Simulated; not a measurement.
## MnSe in P6_3/mmc, not its usual structure: exchange against the Hubbard U, a fit and a prediction

How does one exchange coupling of MnSe in P6_3/mmc, not its usual structure follow the Hubbard U? One row of the series is withheld as a test of the fit.

Program: an electronic-structure code. Level of theory: PBEsol with U = 4 eV on Mn d; plane-wave spin-polarised DFT, collinear, PAW, exchange couplings from one run's states; PAW set soft_1. Results are calculated unless marked as measured.

In doubt: warnings of the run leave room for a lower electronic state (in some of the runs), so energies may not be the lowest and differences between runs may mislead.

**1. The structure**

It takes space group P6_3/mmc (No. 194, hexagonal). Conventional cell: a = 3.859 Å, b = 3.859 Å, c = 5.972 Å, α = 90.00°, β = 90.00°, γ = 120.00°. Mn has 6 Se at 2.68 Å and 2 Mn at 2.99 Å nearest. Se has 6 Mn at 2.68 Å nearest. Farther neighbours and most contacts between anions are not listed.

**2. The reference run**

The input, input.yaml:

```yaml
crystal:
  lattice:
    - [3.8593697997, 0.0, 0.0]
    - [-1.9296848998, 3.3423122891, 0.0]
    - [0.0, 0.0, 5.972411]
  atoms:
    - { symbol: Mn, position: [0.0, 0.0, 0.0], spin: 4.4 }
    - { symbol: Mn, position: [0.0, 0.0, 0.5], spin: -4.4 }
    - { symbol: Se, position: [0.66666667, 0.33333333, 0.25] }
    - { symbol: Se, position: [0.33333333, 0.66666667, 0.75] }
magnetization:
  spin_polarized: true
kpoints:
  mp_grid: { grid: [8, 8, 6] }
  band_path:
    path:
      - [0.0, 0.0, 0.0]
      - [0.5, 0.0, 0.0]
      - [0.3333333333, 0.3333333333, 0.0]
      - [0.0, 0.0, 0.0]
      - [0.0, 0.0, 0.5]
      - [0.5, 0.0, 0.5]
      - [0.3333333333, 0.3333333333, 0.5]
    npoints: 11
hamiltonian:
  xc: pbesol
  hubbard:
    sites: [{ species: Mn, l: d, u_eff: 4.0, starting_ns: occupation_matrices }]
    projectors: ortho-atomic
  pseudopotentials: { kind: paw, paw: { folder: soft_1 }, xc_functional: pbe }
scf:
  occupations: { method: fermi_dirac, width: 0.05 }
  lower_state_search: "off"
output:
  write_bands: true
  eigenstates:
    nscf_kmesh: { grid: [8, 8, 6] }
    top_band: c62
    exchange_couplings: { magnetic: [{ species: Mn }] }
checkpoint:
  read: ground.run
```

The run is started by

```console
> dft run input.yaml --threads 4 --pin off --max-ram 8192MiB --backend cpu --events-out ev --progress --plain --runs-dir out
```

Numbers of over 12 decimals in the logs are rounded to 6 here.

Log:

```text
[...]
k-point 1 ↑: bands = [... 27 lower, 9.3919, 9.8601, 10.2815, 10.2815, 12.9946, 13.5314, 13.5314, 13.8149, ... 8 higher]
  k-point 2 ↑: bands = [... 27 lower, 9.1096, 9.1096, 10.6482, 10.6482, 12.7817, 13.4568, 13.4568, 14.4155, ... 8 higher]
  k-point 49 ↓: bands = [... 27 lower, 7.2094, 7.2131, 9.8965, 10.1134, 13.3847, 13.9222, 14.0282, 14.2491, ... 8 higher]
Occupation matrices written to <dir>
[key lines of the parts left out:]
SCF converged after 12 iterations
Magnetization: 0.0000 μB (31.0000 up, 31.0000 down)
Free energy (F): -18585.275812 eV
Fermi energy:    11.632590 eV
```

Wall time 3.3 min (4 threads of Arm Neoverse V2, shared host); peak memory 1.9 GiB; 13 min of CPU time.

The state is antiferromagnetic, the couplings are taken by the formula for constrained moments, and E = −Σ J_ij e_i·e_j over ordered pairs of unit vectors. The series follows the Mn–Mn pairs at 2.99 Å that are the strongest in this run. The other runs read the same saved state with another U_eff and converge it again.

**3. The series**

| U (eV) | J (meV) | mean-field temperature (K) | largest moment (μB) | cheapest rotation on the mesh | gap |
| --- | --- | --- | --- | --- | --- |
| 0 | -28.22 | 835 | 4.02 | not negative | open |
| 2 | -20.39 | 617 | 4.26 | not negative | open |
| 3 | -17.57 | 521 | 4.33 | not negative | open |
| 4 | -15.27 | 438 | 4.39 | not negative | open |
| 5 | ? | ? | ? | ? | ? |
| 6 | -11.79 | 305 | 4.49 | not negative | open |

The cheapest rotation is the lowest energy of a small turn of the moments; a negative one marks a state that is not the lowest by its couplings. Wanted: J at U = 5 eV.

**4. The fit**

As a first guess: antiferromagnetic exchange by virtual hops, direct or through an anion, goes as t²/(U + Δ) in its simplest form, with a hopping t and an offset Δ that U does not change. Then 1/|J| is a straight line in U: 1/|J| = a + b U.

| x = U | y = 1/\|J\| | x − x̄ | y − ȳ | fit |
| --- | --- | --- | --- | --- |
| 0 | 0.03544 | -3 | -0.0229 | 0.03365 |
| 2 | 0.04904 | -1 | -0.00930 | 0.05011 |
| 3 | 0.05692 | 0 | -0.00142 | 0.05834 |
| 4 | 0.06549 | 1 | 0.00715 | 0.06657 |
| 6 | 0.08482 | 3 | 0.0265 | 0.08303 |

With x̄ = 3 and ȳ = 0.05834, least squares gives b = Σ(x − x̄)(y − ȳ)/Σ(x − x̄)² = 0.008229 and a = ȳ − b x̄ = 0.03365. At x = 5 the line gives y = 0.07480, so J = -13.4 meV.

**5. Results**

| Quantity | Value |
| --- | --- |
| J predicted by the fit | -13.4 meV |
| J of the withheld run | -13.4 meV |
| mean-field temperature of the withheld run | 366 K |
| largest moment of the withheld run | 4.44 μB |
| its cheapest rotation and gap | not negative, open |

The fit predicts -13.4 meV, and the withheld run gave -13.4 meV: a miss of under 1 %. The line holds the rows used within 6 % of J. No offset Δ is read from this fit.

Caveats: Temperatures are mean-field values for classical spins, which lie above the model's own transition. Against total energies, these couplings put the other orders at 33 meV («antiferro q=(0,1/2,0) +−−+», self-consistent 35), 58 meV («antiferro q=(0,1/2,1/2) +−+−», self-consistent 57), 79 meV («antiferro q=(0,1/2,0) +−+−», self-consistent 78) and 122 meV («ferro ++», self-consistent 136) a magnetic atom above «antiferro +−» (free energies at a smearing of 0.05 eV; pairs out to 11.8 Å, the last 1 Å of which moves the sums by up to 0.50 meV; q in fractions of the reciprocal vectors of the smallest cell). The cell is a computed entry of a database, at its computed volume; whether it is the phase that this substance takes at low temperature was not checked, so the results belong to this structure alone. The program's own search for lower states was off in the run that this rests on.

[Logs and program files are shortened in this print: banners, set-up blocks, solver, clock and traceback lines can be left out without a mark of their own.]

[Logs are printed without paths, hosts, clocks, repeated set-up lines and the standing remarks that a program may print on its own settings, such as how far it seeks lower states.]

[Hosts, paths, dates, database ids (printed as entryN), source tags and the programs' standing remarks are cut or masked in the printed files.]

[Where a cell is said to come from a database of computed structures, the database is the Materials Project.]
